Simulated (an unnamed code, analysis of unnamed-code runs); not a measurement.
# Where Al_i (6-fold void) puts its levels in the gap of SrAl2S4 (Cccm)

Wanted: the transition levels of a self-interstitial in SrAl2S4 (Cccm), from a cell of 56 host atoms with 1 Al put in.

Method: place-levels on PBEsol runs: charge-transition levels and formation energies with image-charge correction and potential alignment at the atomic sites, in the unnamed code.

## Step 1: The structure

The cell holds 57 atoms: 8 Sr, 17 Al and 32 S. Its edges and angles: a = 14.695 Å, b = 11.978 Å, c = 11.937 Å, α = 75.8°, β = 52.2°, γ = 52.0°. It derives from SrAl2S4 (space group Cccm). Nearest the centre at fractional (0.111, 0.111, 0.889): Al57 at 0.00 Å, S30 at 2.94 Å, S27 at 2.94 Å, Sr3 at 2.97 Å, Sr2 at 2.97 Å, S46 at 3.04 Å, S45 at 3.04 Å, S44 at 3.21 Å.

Known beforehand: the electronic dielectric constant, (5.15, 4.65, 4.64), and the static one, (9.32, 8.46, 7.92), from a response run on this crystal (DFPT, PBEsol) at that run's own cell.

The cell's shortest repeat is 11.8 Å.

## Step 2: Charge states

Levels follow from differences of total energies between charge states, each relaxed by itself.

Random displacements of about 0.05 Å break the site symmetry at the start, so that the relaxation can reach a distorted minimum if there is one. Forces are taken at the zone centre alone. The cell holds 1 electron fewer than the neutral one, with a uniform background that keeps it neutral on the whole.

The sampling was tested on the host first: at the k-points planned (1x1x1 Gamma-centred) its energy lies 0.005 eV an atom from the dense-mesh value, under the bound of 0.02 eV set for this test; that bounds the host's error, not the defect's.

One state's input; the others differ in charge, spin, start and seed, and in occupations where the table says so.

Contents of qp1.relax_smeared/input.yaml:

```yaml
crystal:
  lattice:
    - [0.0, 10.36681709, 10.41477452]
    - [5.91708563, 0.0, 10.41477452]
    - [5.91708563, 10.36681709, 0.0]
  atoms:
    - { symbol: Sr, position: [0.375, 0.875, 0.125] }
    - { symbol: Sr, position: [0.375, 0.875, 0.625] }
    - { symbol: Sr, position: [0.875, 0.375, 0.125] }
[... 5 atom lines left out ...]
    - { symbol: Al, position: [0.11860939, 0.88139061, 0.11981368] }
    - { symbol: Al, position: [0.11860939, 0.88139061, 0.61981368] }
    - { symbol: Al, position: [0.61860939, 0.38139061, 0.11981368] }
[... 2 atom lines left out ...]
    - { symbol: Al, position: [0.38139061, 0.61860939, 0.88018632] }
    - { symbol: Al, position: [0.88139061, 0.11860939, 0.38018632] }
    - { symbol: Al, position: [0.88139061, 0.11860939, 0.88018632] }
[... 1 atom line left out ...]
    - { symbol: Al, position: [0.36981368, 0.13018632, 0.86860939] }
[... 1 atom line left out ...]
    - { symbol: Al, position: [0.86981368, 0.63018632, 0.86860939] }
[... 1 atom line left out ...]
    - { symbol: Al, position: [0.13018632, 0.36981368, 0.63139061] }
[... 4 atom lines left out ...]
    - { symbol: S, position: [0.82363615, 0.17636385, 0.09106717] }
[... 2 atom lines left out ...]
    - { symbol: S, position: [0.17636385, 0.82363615, 0.90893283] }
[... 3 atom lines left out ...]
    - { symbol: S, position: [0.34106717, 0.15893283, 0.57363615] }
[... 3 atom lines left out ...]
    - { symbol: S, position: [0.15893283, 0.34106717, 0.92636385] }
[... 3 atom lines left out ...]
    - { symbol: S, position: [0.41743096, 0.91743096, 0.83256904] }
[... 1 atom line left out ...]
    - { symbol: S, position: [0.91743096, 0.41743096, 0.83256904] }
    - { symbol: S, position: [0.08256904, 0.08256904, 0.16743096] }
    - { symbol: S, position: [0.08256904, 0.08256904, 0.66743096] }
[... 10 atom lines left out ...]
    - { symbol: Al, position: [0.110877, 0.110877, 0.889123] }
  host:
    repeats: [1, 1, 1]
    atoms:
      - { symbol: Sr, position: [0.375, 0.875, 0.125] }
      - { symbol: Sr, position: [0.375, 0.875, 0.625] }
      # ... 54 more atoms of the perfect host
total_charge: 1
basis:
  ecutwfc: 420
  xc_grid: 2
hamiltonian:
  xc: pbesol
kpoints:
  mp_grid: { grid: [1, 1, 1] }
scf:
  occupations: { method: fermi_dirac, width: 0.01 }
  max_iter: 80
output:
  forces: true
  charged_corrections:
    epsilon: [5.15, 4.65, 4.64]
    static_epsilon: [9.32, 8.46, 7.92]
    defect_position: [0.110877, 0.110877, 0.889123]
relax:
  f_tol: 0.01
  max_steps: 80
  random_displacement: { amplitude: 0.05, seed: 4301 }
checkpoint:
  write: "../qp1.relax_smeared.run"
  compress: false
  write_wavefunctions: true
  write_every: 100000
```

The run is started by

```bash
> dft run input.yaml --threads 4 --pin off --max-ram 7536MiB --backend cpu --events-out ev --progress --plain --runs-dir out
```

The run of this state that the levels use, under PBEsol:

Contents of qp1.point/input.yaml:

```yaml
crystal:
  checkpoint: "../qp1.relax_smeared.run"
  host: checkpoint
total_charge: 1
basis:
  ecutwfc: 420
  xc_grid: 2
hamiltonian:
  xc: pbesol
kpoints:
  mp_grid: { grid: [1, 1, 1] }
scf:
  occupations: { method: fermi_dirac, width: 0.01 }
  max_iter: 80
output:
  forces: true
  eigenvalues: true
  charged_corrections:
    epsilon: [5.15, 4.65, 4.64]
    static_epsilon: [9.32, 8.46, 7.92]
    defect_position: [0.110877, 0.110877, 0.889123]
  eigenstates: { localisation: true }
  populations: true
  band_densities: [{ bands: [v1, v1] }, { bands: [c1, c1] }]
  write_density: true
  write_potential: true
  volumetric_format: npy
  elf: true
checkpoint:
  read: "../qp1.relax_smeared.run"
  write: "../qp1.point.run"
  compress: false
  write_wavefunctions: false
  write_every: 100000
```

Relaxations under PBEsol at the zone centre alone; times on 4 threads of Arm Neoverse V2, shared host:

```csv
charge,moment (μB),occupations,outcome,steps,largest displacement against the far atoms (Å),time
+1,0,fermi-dirac,converged,6,0.25,27 s
+2,1,fermi-dirac,converged,9,0.76,89 s
```

Single points under PBEsol at the zone centre alone; times on 4 threads of Arm Neoverse V2, shared host:

```csv
charge,moment (μB),occupations,outcome,time
+1,0,fermi-dirac,converged,5 s
+2,1,fermi-dirac,converged,15 s
```

Distances (Å) from Al57 to the nearest atoms after relaxation with PBEsol:

```csv
charge,moment (μB),1.,2.,3.,4.,5.,6.
+1,0,S 2.72,S 2.76,S 2.88,S 3.01,S 3.19,Sr 3.25
+2,1,S 2.39,S 2.39,S 2.67,S 2.69,Al 3.13,Al 3.14
```

## Step 3: place-levels, PBEsol

A charged cell interacts with its images and the background, and its potential has another zero than the host's. place-levels removes the first by a point-charge model, screened by the static dielectric constant since the ions have relaxed around the charge, and the second by comparing potentials at atoms far from the defect.

The host is a run of the defect-free crystal in the same cutoffs, grids and k-points, so that basis and sampling errors cancel in part in the differences. Its band edges come from a run of the primitive cell that searches the zone for them. The host is run in a cell of 28 atoms on a matching mesh. Chemical potentials are energies per atom of Al (fcc), run with the same functional and cutoff.

Contents of levels.point.yaml:

```yaml
host:
  run: host.point.run
  levels_from: { run: edges.point.run }
states: [qp1.point.run, qp2_M1.point.run]
geometry_from:
  qp1.point.run: qp1.relax_smeared.run
  qp2_M1.point.run: qp2_M1.relax_smeared.run
  host.point.run: host.relax.run
chemical_potentials:
  Al:
    energy: -524.553864
    dataset: <sha256 of the dataset>
epsilon: [5.15, 4.65, 4.64]
static_epsilon: [9.32, 8.46, 7.92]
vertical:
  - { from: qp1.point.run, to: qp1.point_neutral.run }
  - { from: qp2_M1.point.run, to: qp2_M1.point_neutral.run }
```

The run is started by

```bash
> dft place-levels levels.point.yaml -- --threads 4 --pin off --max-ram 7536MiB
```

Numbers of over 12 decimals in the logs are rounded to 6 here.

The log of the run:

```text
[... repeated set-up lines and file paths are left out, and long positions are rounded to six places ...]
(+2/+1) 0.752 eV above the valence edge, 3.049 eV under the conduction edge
formation energy of charge +2: -1.029 eV with the Fermi level at the valence edge
formation energy of charge +1: -0.277 eV with the Fermi level at the valence edge
vertical +1 to 0: no energy, since no alignment is typed
  the change from vertical[0].from (qp1.point.run) to vertical[0].to (qp1.point_neutral.run): by its potential at epsilon [5.15, 4.65, 4.64] it stands at 0.102 0.095 0.907, with an rms radius of about 3.4 Å (1.9 2.0 2.0 Å across the planes of the cell's [...]
vertical +2 to 0: no energy, since no alignment is typed
  the change from vertical[1].from (qp2_M1.point.run) to vertical[1].to (qp2_M1.point_neutral.run): by its potential at epsilon [5.15, 4.65, 4.64] it stands at 0.058 0.058 0.933, with an rms radius of about 4.0 Å (2.4 2.4 2.1 Å across the planes of the cell's [...]
  edges by pbesol of host.levels_from (edges.point.run), its mesh sampled to repeats of 31.24 Å (the valence edge +0.035 eV and the conduction edge -0.022 eV from those of the host's own run), gap 3.801 eV; the host is sampled to repeats of 11.83 Å
  the defect's cells are sampled to repeats of 11.83 Å, like sampling
  charge +2: -65263.9762 eV with its correction of +1.002 eV, at epsilon [9.32, 8.46, 7.92], aligned at sites: +0.0543 eV, mean over 14 atomic sites at or beyond 5.92 Å from the defect at [0.1109, 0.1109, 0.8891], with -0.029934 for the charge's moments and [...]
  charge +1: -65258.7833 eV with its correction of +0.336 eV, at epsilon [9.32, 8.46, 7.92], aligned at sites: +0.1123 eV, mean over 14 atomic sites at or beyond 5.92 Å from the defect at [0.1109, 0.1109, 0.8891], with -0.008887 for the charge's moments and [...]
  of states[1] (qp2_M1.point.run): it parts from the run at its places by a charge that spreads by about 2.4 Å along one vector (1.6 Å or more is wide), by its potential at epsilon [5.15, 4.65, 4.64], taken for that of held ions (one typed too small widens [...]
  of states[0] (qp1.point.run): it parts from the run at its places by a charge that spreads by about 2 Å along one vector (1.6 Å or more is wide), by its potential at epsilon [5.15, 4.65, 4.64], taken for that of held ions (one typed too small widens it), [...]
  of vertical[0].from (qp1.point.run): its only k-point is the zone centre, where a defect's energies can be off by tenths of an eV or more: see "From the zone centre to a mesh" in the quickstart; [...]
  of vertical[0].to (qp1.point_neutral.run): its only k-point is the zone centre, where a defect's energies can be off by tenths of an eV or more: see "From the zone centre to a mesh" in the quickstart; [...]
  of vertical[1].from (qp2_M1.point.run): its only k-point is the zone centre, where a defect's energies can be off by tenths of an eV or more: see "From the zone centre to a mesh" in the quickstart; [...]
  vertical[1].to (qp2_M1.point_neutral.run): levels filled in part (TS 0.001 eV): its energy is of no whole electron's
  of vertical[1].to (qp2_M1.point_neutral.run): its only k-point is the zone centre, where a defect's energies can be off by tenths of an eV or more: see "From the zone centre to a mesh" in the quickstart; [...]
```

It took 0.22 s on 4 threads of Arm Neoverse V2, shared host.

Levels between the charges placed, in eV above the valence top:

```csv
,gap (eV),(+2/+1)
PBEsol,3.80,0.75
```

Corrections by state:

```csv
charge,moment (μB),image terms and alignment (eV),band filling (eV),ε used,"over the lowest of its charge, as the program ranks them, band filling apart (eV)"
+2,1.0,1.002,-,"principal values (7.92, 8.46, 9.32)",0.000
+1,0.0,0.336,-,"principal values (7.92, 8.46, 9.32)",0.000
```

The charged structures listed were also run neutral, and place-levels reads from each pair, by the potential or the spins, how wide the charge is by which they differ; that can be the carrier of either run.

```csv
charge,rms radius (Å),spread where it is widest against the cell (Å),wide from (Å),reading
+2,4.0,2.38,1.60,wide
+1,3.4,2.02,1.60,wide
```

The neutral runs of these pairs need not share the spin of the lowest neutral state, and very wide values only mean spread over the cell.

From the program's caveats on the states, each cut to its opening words:

- charge +2 (1 μB): it parts from the run at its places by a charge that spreads by about 2.4 Å along one vector (1.6 Å or more is wide), by its potential at epsilon [5.15, 4.65, [...]
- charge +2 (1 μB), +1: its only k-point is the zone centre, where a defect's energies can be off by tenths of an eV or more
- charge +2 (1 μB): its alignment with the host at atomic sites is doubtful: the mean over the far sites moves by -0.0771 eV from their farther parts to their nearer, more than [...]
- charge +2 (1 μB): the far atoms show a dipole or second moment of the defect's charge, for which the correction takes or leaves out 0.646 eV: further moments aren't read, and [...]
- charge +2 (1 μB): its displacements don't fall off away from the defect: farther atoms stand 0.071 Å off the host's places
- charge +1: it parts from the run at its places by a charge that spreads by about 2 Å along one vector (1.6 Å or more is wide), by its potential at epsilon [5.15, 4.65, [...]
- charge +1: the far atoms show a dipole or second moment of the defect's charge, for which the correction takes or leaves out 0.057 eV: further moments aren't read, and [...]
- charge +1: its displacements don't fall off away from the defect: farther atoms stand 0.046 Å off the host's places

Chemical potentials of the elements' reference phases, run alike. Formation energy by charge state (elemental references; gap 3.80 eV):

```csv
charge,at valence top (eV),at conduction bottom (eV),correction included (eV)
+2,-1.03,6.57,1.00
+1,-0.28,3.52,0.34
```

```csv
Fermi level (eV),lowest formation energy (eV)
0.00,-1.03
0.35,-0.34
0.69,0.35
1.04,0.76
1.38,1.10
1.73,1.45
2.07,1.80
2.42,2.14
2.76,2.49
3.11,2.83
3.46,3.18
3.80,3.52
```

## Step 4: What a wrong or other choice does

In this try the input is made faulty on purpose, to show what that does.

Another version of the file is tried.

levels.try0.yaml is levels.point.yaml with these lines changed:

```diff
-  Al:
-    energy: -524.553864
-    dataset: <sha256 of the dataset>
+  Al: -524.553864
```

The run is started by

```bash
> dft place-levels levels.try0.yaml -- --threads 4 --pin off --max-ram 7536MiB
```

The log of the run:

```text
Error: YAML parse error: error: line 10 column 3: chemical_potentials.Al: expected a mapping of `energy` and `dataset` (the content sha256 that the runs behind the energy print of the element's pseudopotential file), got a number
  --> <input>:10:3
   |
 8 |   host.point.run: host.relax.run
 9 | chemical_potentials:
10 |   Al: -524.553864
   |   ^ chemical_potentials.Al: expected a mapping of `energy` and `dataset` (the content sha256 that the runs behind the energy print of the element's pseudopotential file), got a number
11 | epsilon: [5.15, 4.65, 4.64]
12 | static_epsilon: [9.32, 8.46, 7.92]
   |
```

The change: chemical potentials as bare numbers.

The command refused this file.

## Step 5: Results

| Property | Result |
| --- | --- |
| gap of the host | 3.80 eV (PBEsol) |
| level (plus 2/plus 1) | 0.75 eV above the valence top |
| lowest of the charges placed, just above the valence top (0.02 eV) | +2 |
| lowest of the charges placed, just below the conduction bottom (0.02 eV) | +1 |
| lowest formation energy at mid-gap of the charges run, elemental references | 1.62 eV |

What this shows: Of the charges placed (+1 and +2), the lowest changes at 0.75 eV (+2/+1) above the valence top, in a gap of 3.80 eV. Charges above +2 and below +1 were not placed, so these runs say nothing of levels that involve them. States placed: +2 at 1 μB; +1 at 0 μB. Other spin states or structures, where not listed, weren't placed. The program doubts the alignment of potentials for at least one state, a sign that the cell is small. Limits: sampling at the zone centre alone can move energies of charged and open-shell states by tenths of an eV or more in cells of this size; PBEsol makes the gap too small and tends to spread out bound carriers.

[Logs are printed without paths, hosts, clocks, repeated set-up lines and the standing remarks that a program may print on its own settings, such as how far it seeks lower states.]

[Hosts, paths, dates, database ids (printed as entryN), source tags and the programs' standing remarks are cut or masked in the printed files.]

[Where a table of states has a column of steps, it counts the stored structures, which are thinned; the runs took as many ionic steps or more.]

[A defect's name tells the site on which it was built; relaxed atoms can leave that site.]

[For some hosts the program warned that the k-mesh of the response run may be too coarse for force constants and the static dielectric constant; such warnings are not shown here.]
